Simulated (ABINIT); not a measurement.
Two runs on KZnF3 (Pm-3m).

```xyz
5
Lattice="4.0500 0.0000 0.0000 0.0000 4.0500 0.0000 0.0000 0.0000 4.0500" Properties=species:S:1:pos:R:3 pbc="T T T"
K     0.0000    0.0000    0.0000
Zn    2.0250    2.0250    2.0250
F     2.0250    2.0250    0.0000
F     0.0000    2.0250    2.0250
F     2.0250    0.0000    2.0250
```

The cell and positions come from the Crystallography Open Database and are kept as given unless a step says otherwise.

The first (ABINIT, G0W0 on LDA, norm-conserving files, 2×2×2 mesh, 69 bands, screening to 106.1 eV, Godby-Needs plasmon pole) moved the gap on the mesh from 3.74 eV to 7.91 eV.

Q: What gap does the second give (ABINIT, evGW0 on LDA, norm-conserving files, 2×2×2 mesh, 69 bands, screening to 106.1 eV, Godby-Needs plasmon pole, carried to self-consistency)?

8.49 eV, that is +0.59 eV from the first. Updating the levels in G widens the gap a little.

The 2×2×2 mesh is coarse for this cell, which bears on the long-range parts of exchange and screening.

This is the ideal cubic cell; many perovskites, halides above all, are cubic only on average, and local tilts or off-centring can widen the gap.

Measured cost of this study's runs, whether or not they are used above (ABINIT, LDA, KZnF3, 5 atoms, cutoff 36 Ha), all on 4 MPI ranks of Arm Neoverse V1, shared host:

| run | k-mesh | bands | screening cutoff | frequencies | runs | wall time |
| --- | --- | --- | --- | --- | --- | --- |
| SCF | 6×6×6 | – | – | – | 1 | 43 s |
| states at fixed density | 2×2×2 | 75 | – | – | 1 | 20 s |
| screening | 2×2×2 | 69 | 3.9 Ha | plasmon pole | 1 | 8.3 s |
| G0W0 self-energy | 2×2×2 | 69 | 3.9 Ha | plasmon pole | 1 | 5.1 s |
| evGW0 self-energy, one cycle | 2×2×2 | 69 | 3.9 Ha | plasmon pole | 3 | 20 s each |

Each time is that of one step. Some steps read the files of earlier runs, which need not all be listed here.

[Paths, hosts, dates, memory and timing lines, banners, echoed tables and standing remarks are left out of the program output.]

[Logs are printed without paths, hosts, clocks, repeated set-up lines and the standing remarks that a program may print on its own settings, such as how far it seeks lower states.]

[Runs of the session that timed out or met a known fault of the program may be left out.]

[Hosts, paths, dates, database ids (printed as entryN), source tags and the programs' standing remarks are cut or masked in the printed files.]

[G0W0 gaps are taken among the corrected bands and points alone; a level outside them can change the order at an edge.]

[Where the unnamed code stands beside ABINIT at settings called matched, ABINIT's density can come from a denser mesh and the files from another edition; pairs whose starting gaps differed by over 0.03 eV were left out, so agreement reads better than it is.]
